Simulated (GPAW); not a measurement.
A computed O K-edge spectrum of one site in a crystal of Al, O and W, with its zero at a photon energy of about 526.0 eV (raw 534.8 eV, less 8.8 eV of added terms; LDA puts this hole about 4 eV below PBE, itself good to a few eV). Method: GPAW, LDA, excited-electron core hole (neutral cell) in a small cell, dipole transitions, broadening that rises with energy, without spin-orbit coupling.

Energy from the lowest empty level; intensity scaled to a mean of 1 over the first 20 eV:

```
E (eV)  intensity
  -2.0       0.00
  -1.0       0.00
   0.0       0.62
   1.0       0.65
   2.0       0.11
   3.0       0.01
   4.0       0.22
   5.0       1.18
   6.0       1.13
   7.0       1.69
   8.0       2.38
   9.0       3.04
  10.0       2.42
  11.0       1.99
  12.0       1.38
  13.0       0.82
  14.0       0.52
  15.0       0.33
  16.0       0.24
  17.0       0.26
  18.0       0.36
  19.0       0.49
  20.0       0.55
  21.0       0.55
  22.0       0.57
  23.0       0.66
  24.0       0.79
  25.0       0.88
  26.0       0.87
  27.0       0.79
  28.0       0.69
  29.0       0.63
  30.0       0.61
  31.0       0.66
  32.0       0.73
```

Question: What surroundings does the absorber have?

A K edge sees empty p states; the first features are O p mixed into the empty d states of the W neighbours, and the broad ones above probably into the cations' higher empty bands. It is atom 5 of AlWO4 (Cmmm), with 2 Al at 1.89 Å and 1 W at 1.91 Å (distorted trigonal planar, site symmetry 2mm). Its main maxima below 24 eV lie at 0.5 eV (1.04), 5.3 eV (1.24) and 9.0 eV (3.04). A near-edge spectrum doesn't fix the structure by itself; it is matched against candidates. The primitive cell holds an odd number of electrons, so a spin-paired run has to come out metallic; that is right for a metal, but some such compounds are magnetic or distorted insulators. The crystal has 2 inequivalent O sites and not all are shown here, while a measurement adds them all. The mesh is coarse (0.30 Å⁻¹ between points), so small maxima may be mesh ripples. The structure is a computed Materials Project entry and may be a hypothetical form.

Wall times of the underlying runs (GPAW, LDA, AlWO4, cutoff 500 eV), all on 4 MPI ranks of Arm Neoverse V2, shared host:

| run | atoms | k-mesh | spectrum's k-mesh | empty bands | core hole | wall time |
| --- | --- | --- | --- | --- | --- | --- |
| SCF | 6 | 6×6×9 | – | – | – | 13 s |
| core-level spectrum | 30 | 3×3×3 | 4×3×4 | 204 | XCH | 9.8 min |

[Banner, clock and machine lines of the logs are left out without a mark of their own.]

[Logs are printed without paths, hosts, clocks, repeated set-up lines and the standing remarks that a program may print on its own settings, such as how far it seeks lower states.]

[Hosts, paths, dates, database ids (printed as entryN), source tags and the programs' standing remarks are cut or masked in the printed files.]

[Lists of maxima count a maximum above −3 eV only where it reaches 4 % of the highest in the window and stands out from its surroundings by 2 % of it (1.5 % where it reaches 55 %); shoulders and weaker maxima are passed over, and of the rest the first, up to two pre-edge ones and the few strongest are named.]
